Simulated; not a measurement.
# Superconducting transition temperature of LaSi₃Ir from the Allen–Dynes formula, and its dependence on the Coulomb pseudopotential

LaSi₃Ir is a metal whose crystal has no inversion centre. Anyone who wants to study its superconducting state must first choose a refrigerator: pumped helium-3 reaches roughly 0.3 K, and below that a dilution refrigerator is needed. Can a computed electron-phonon coupling settle the choice, when the Coulomb pseudopotential $\mu^*$ is chosen and not computed?

| quantity | symbol | value | unit | origin |
| --- | --- | --- | --- | --- |
| electron-phonon coupling constant | $\lambda$ | 0.3729 | – | computed [1] |
| logarithmic mean phonon energy | $\hbar\omega_{log}$ | 21.77 | meV | computed [1] |
| root of the second moment of the coupling spectrum | $\hbar\omega_2$ | 27.88 | meV | computed [1] |
| Coulomb pseudopotential | $\mu^*$ | 0.13 | – | chosen condition |
| a second value, for the sensitivity | $\mu^*_2$ | 0.16 | – | chosen condition |
| meshes of the full calculation: k mesh of the density; phonon wavevectors solved; fine mesh of the Fermi-surface sums (the scattering mesh) | $\text{meshes}$ | 12×12×12; 4×4×4; 20×20×20 | – | computed [1] |
| size of the change of λ between the two finest scattering meshes | $\delta\lambda$ | 10 | % | computed [1] |
| measured transition temperature (used only for the last step): bulk Tc from heat capacity, zero field | $T_c^{exp}$ | 0.72 | K | measured [2] |
| volume per atom of the cell used | $V_{calc}$ | 17.76 | Å³ | computed [1] |
| volume per atom of the measured cell | $V_{exp}$ | 17.99 | Å³ | cell of a diffraction study, from a crystallographic database (temperature not stated) |

[1] Computed: unnamed code, DFT PBEsol, scalar-relativistic, plane waves, PAW.

[2] Measured: "Physical properties of noncentrosymmetric superconductor LaIrSi3: A {\mu}SR study" (2014, arXiv:1407.6680); relaxation calorimetry; arc-melted polycrystal annealed at 900 C.

Constants: $k_B$ = 8.6173×10⁻⁵ eV/K.

## A student's solution (contains an error)

"I use the Allen–Dynes formula

$$T_c=f_1f_2\,\frac{\hbar\omega_{log}}{1.2\,k_B}\exp\left[-\frac{1.04}{D}\right],\qquad D=\lambda-\mu^*(1+0.62\lambda).$$

The prefactor and the denominator are

$$\frac{\hbar\omega_{log}}{1.2\,k_B}=\frac{21.77\times10^{-3}\ \text{eV}}{1.2\times8.6173\times10^{-5}\ \text{eV/K}}=210.5\ \text{K},$$

$$D=0.3729-0.13\,(1+0.62\times0.3729)=0.2128.$$

The exponent is $1.04/0.2128=4.887$. The strong-coupling factor is

$$f_1=\left[1+\left(\frac{\lambda}{2.46(1+3.8\mu^*)}\right)^{3/2}\right]^{1/3}=\left[1+0.1015^{3/2}\right]^{1/3}=1.011.$$

For the shape factor,

$$\Lambda_2=1.82(1+6.3\mu^*)\frac{\omega_2}{\omega_{log}}=1.82\,(1+6.3\times0.13)\,\frac{27.88}{21.77}=4.240,$$

$$f_2=1+\frac{(\omega_2/\omega_{log}-1)\lambda^2}{\lambda^2+\Lambda_2^2}=1+\frac{0.2807\times0.3729^2}{0.3729^2+4.240^2}=1.002.$$

Hence $T_c=1.011\times1.002\times210.5\ \text{K}\times e^{-4.887}=1.61\ \text{K}$."

## The tutor's comment: the electrons are heavier

The exponent lacks the factor $1+\lambda$. The phonons that pair the electrons also slow them down, and this mass renormalisation weakens the pairing.

The size of the answer does not betray the slip, since 1.61 K is a believable temperature for a weakly coupled metal. A limiting case does. Without the factor, the exponent falls to zero as $\lambda$ grows, as if the effective coupling had no bound. The derivation below gives an effective coupling $(\lambda-\mu^*)/(1+\lambda)$, which can never exceed one.

## From the Eliashberg equations to the exponent

In units with $\hbar=k_B=1$ and $\omega_n=(2n+1)\pi T$, the linearised isotropic equations at $T_c$ are

$$Z_n\omega_n=\omega_n+\pi T\sum_m\lambda(\omega_n-\omega_m)\,\mathrm{sgn}\,\omega_m,$$

$$Z_n\Delta_n=\pi T\sum_{|\omega_m|<W}\left[\lambda(\omega_n-\omega_m)-\mu\right]\frac{\Delta_m}{|\omega_m|},$$

where $\mu$ is the bare repulsion, $W$ the electronic cut-off and $\lambda(0)=\lambda$.

**Renormalisation.** For $n\ge0$ the terms of opposite sign cancel, except for $2n+1$ of them. At frequencies well below the phonon energies each of these equals $\lambda$, so the sum gives $(2n+1)\pi T\lambda=\lambda\omega_n$ and $Z=1+\lambda$.

**Two square wells.** In the gap equation the attraction is now replaced by a constant $\lambda$ when both frequencies lie below a phonon cut-off $\omega_c$, and by zero otherwise. The gap then takes two values, $\Delta_1$ below $\omega_c$ and $\Delta_2$ between $\omega_c$ and $W$, where $Z=1$. Two sums are needed. With $N=\omega_c/2\pi T\gg1$ and harmonic numbers $H_N\approx\ln N+\gamma$, where $\gamma$ is Euler's constant,

$$S=\pi T\sum_{|\omega_m|<\omega_c}\frac{1}{|\omega_m|}=\sum_{m=0}^{N-1}\frac{2}{2m+1}=2H_{2N}-H_N\approx\ln\frac{2e^{\gamma}\omega_c}{\pi T},$$

$$L=\pi T\sum_{\omega_c<|\omega_m|<W}\frac{1}{|\omega_m|}\approx\int_{\omega_c}^{W}\frac{d\omega}{\omega}=\ln\frac{W}{\omega_c}.$$

The gap equation becomes

$$(1+\lambda)\Delta_1=(\lambda-\mu)S\Delta_1-\mu L\Delta_2,\qquad \Delta_2=-\mu S\Delta_1-\mu L\Delta_2.$$

The second equation gives $\Delta_2=-\mu S\Delta_1/(1+\mu L)$. Put into the first, it leaves

$$1+\lambda=(\lambda-\mu^*)S,\qquad \frac1{\mu^*}=\frac1\mu+\ln\frac{W}{\omega_c}.$$

Solving $S$ for the temperature,

$$T_c=\frac{2e^{\gamma}}{\pi}\,\omega_c\exp\left[-\frac{1+\lambda}{\lambda-\mu^*}\right].$$

The BCS exponent $-1/N(0)V$ has become $-(1+\lambda)/(\lambda-\mu^*)$.

**The fitted formula.** McMillan's fit to numerical solutions introduces 1.04 and 0.62. Allen and Dynes set the prefactor to $\omega_{log}/1.2$ and added $f_1$ and $f_2$, which restore the $\sqrt\lambda$ growth at large $\lambda$:

$$T_c=f_1f_2\,\frac{\hbar\omega_{log}}{1.2\,k_B}\exp\left[-\frac{1.04(1+\lambda)}{\lambda-\mu^*(1+0.62\lambda)}\right].$$

## The working redone

The student's prefactor, $D$, $f_1$ and $f_2$ stand. The exponent is

$$x=\frac{1.04\,(1+0.3729)}{0.2128}=6.710,$$

and therefore

$$T_c=1.011\times1.002\times210.5\ \text{K}\times e^{-6.710}=0.260\ \text{K}.$$

The missing factor had raised the result about sixfold.

For $\mu^*_2=0.16$, with $f_1$ and $f_2$ held, the denominator is $0.3729-0.1970=0.1759$, and

$$T_c(\mu^*_2)=213.2\ \text{K}\times\exp\left[-\frac{1.04\times1.3729}{0.1759}\right]=0.0636\ \text{K}.$$

A change of 0.03 in a chosen number lowers $T_c$ by a factor of four.

Differentiating the exponent with respect to $\lambda$, again with $f_1$ and $f_2$ held, gives

$$\frac{\partial\ln T_c}{\partial\ln\lambda}=\frac{1.04\,\lambda(1+0.38\mu^*)}{D^2}=\frac{1.04\times0.3729\,(1+0.38\times0.13)}{0.2128^2}=8.99.$$

The same differentiation with respect to $\mu^*$ gives

$$\frac{\partial\ln T_c}{\partial\mu^*}=-\frac{1.04(1+\lambda)(1+0.62\lambda)}{D^2}\approx-40.$$

Finally, the formula can be solved for the $\mu^*$ that reproduces the measured 0.72 K. The exponent must then be $\ln(213.2/0.72)=5.691$, so that

$$\mu^*_{fit}=\frac{0.3729-1.04\times1.3729/5.691}{1+0.62\times0.3729}=\frac{0.3729-0.2509}{1+0.62\times0.3729}=0.099.$$

| step | symbol | value | unit |
| --- | --- | --- | --- |
| prefactor in kelvin | $\omega_{log}/1.2$ | 210.5 | K |
| denominator of the exponent | $D$ | 0.2128 | – |
| exponent | $x$ | 6.710 | – |
| strong-coupling factor | $f_1$ | 1.011 | – |
| scale of the shape factor | $\Lambda_2$ | 4.240 | – |
| shape factor | $f_2$ | 1.002 | – |
| transition temperature | $T_c$ | 0.260 | K |
| the same at the second μ*, factors f₁ and f₂ held | $T_c(\mu^*_2)$ | 0.0636 | K |
| logarithmic sensitivity to λ | $\partial\ln T_c/\partial\ln\lambda$ | 8.99 | – |
| μ* that would reproduce the measured value, f₁ and f₂ held | $\mu^*_{fit}$ | 0.099 | – |

## Fit, full equations and calorimeter

| quantity | estimate | reference | unit | estimate less reference |
| --- | --- | --- | --- | --- |
| transition temperature against the isotropic Eliashberg equations | 0.260 | 0.213 (a) | K | +0.0470 (+22 %) |
| transition temperature against the anisotropic Eliashberg equations | 0.260 | 0.254 (a) | K | +0.0060 (+2.4 %) |
| transition temperature | 0.260 | 0.72 (b) | K | −0.460 (−64 %) |

(a) Full calculation, as in [1].

(b) Measured: "Physical properties of noncentrosymmetric superconductor LaIrSi3: A {\mu}SR study" (2014, arXiv:1407.6680); relaxation calorimetry; arc-melted polycrystal annealed at 900 C; stated uncertainty 1.4 %.

The two Eliashberg solutions test the formula, and the heat-capacity measurement tests the computed inputs as well.

Against the isotropic solution, the like-for-like case, the formula is 22 % high. On the scale of the exponent this is little: $\ln(0.260/0.213)\approx0.20$ is about 3 % of 6.710. At weak coupling, a fit that misses the exponent by so small a share misses $T_c$ by a fifth.

The closer match with the anisotropic solution is a cancellation: the formula's excess happens to stand in for what that solution adds, which is mostly anisotropy and, to a small part, states away from the Fermi level.

The measured temperature is nearly three times the estimate. Anisotropy is not the main reason, because the solution that includes it still gives only 0.254 K. The inputs leave ample room:

- **Pseudopotential.** The fitted 0.099 lies at the lower edge of the customary range, roughly 0.10 to 0.16. It absorbs every error in $\lambda$ and is no determination of $\mu^*$.
- **Coupling.** $\lambda$ still changed by 10 % between the two finest scattering meshes. An increase of that size would about double $T_c$, and somewhat more would close the gap.
- **Volume.** The computed cell is about 1 % smaller than the measured one, which stiffens the phonons. The squared zero-point amplitude and the energy denominator of phonon exchange each bring a factor $1/\omega$, so $\lambda\propto1/\omega^2$ if the electronic part is unchanged. With a typical Grüneisen parameter of about 2, $\lambda$ comes out up to 5 % too low and $T_c$ some tens of per cent too low. This is argued, not shown.

Spin-orbit coupling, left out here, splits the bands of such a crystal and may shift $\lambda$ by some per cent in either direction.

So the computed coupling cannot choose the refrigerator. At $\mu^*=0.13$ it calls for dilution cooling, while the measured transition lies within reach of helium-3.

## A rule of thumb

For a metal with $\lambda$ near 0.4 and $\mu^*$ near 0.13, one per cent in $\lambda$ is worth about nine per cent in $T_c$, and 0.01 in $\mu^*$ about a third of it. Such an estimate gives the order of magnitude of $T_c$ at best.

The rule holds for small changes and for phonon pairing in a harmonic, nearly isotropic metal. It fails as $D$ approaches zero, where the sensitivity diverges. Near $\lambda=1$ it is too pessimistic, since the factor of nine has fallen there to about two.

Measured cost of this study's runs, whether or not they are used above (PBEsol, LaSi3Ir, 5 atoms, cutoff 420 eV), all on 1 × NVIDIA GB200 with 16 threads of Arm Neoverse V2, shared host:

| run | k-mesh | q-mesh | dense mesh | wall time |
| --- | --- | --- | --- | --- |
| cell relaxation | 8×8×8 | – | – | 5.3 s |
| cell relaxation | 10×10×10 | – | – | 4.3 s |
| DFPT phonons and electron-phonon coupling | 12×12×12 | 4×4×4 | 20×20×20 | 4.3 min |

[Starting structures of one or more of these runs were taken from the Crystallography Open Database.]
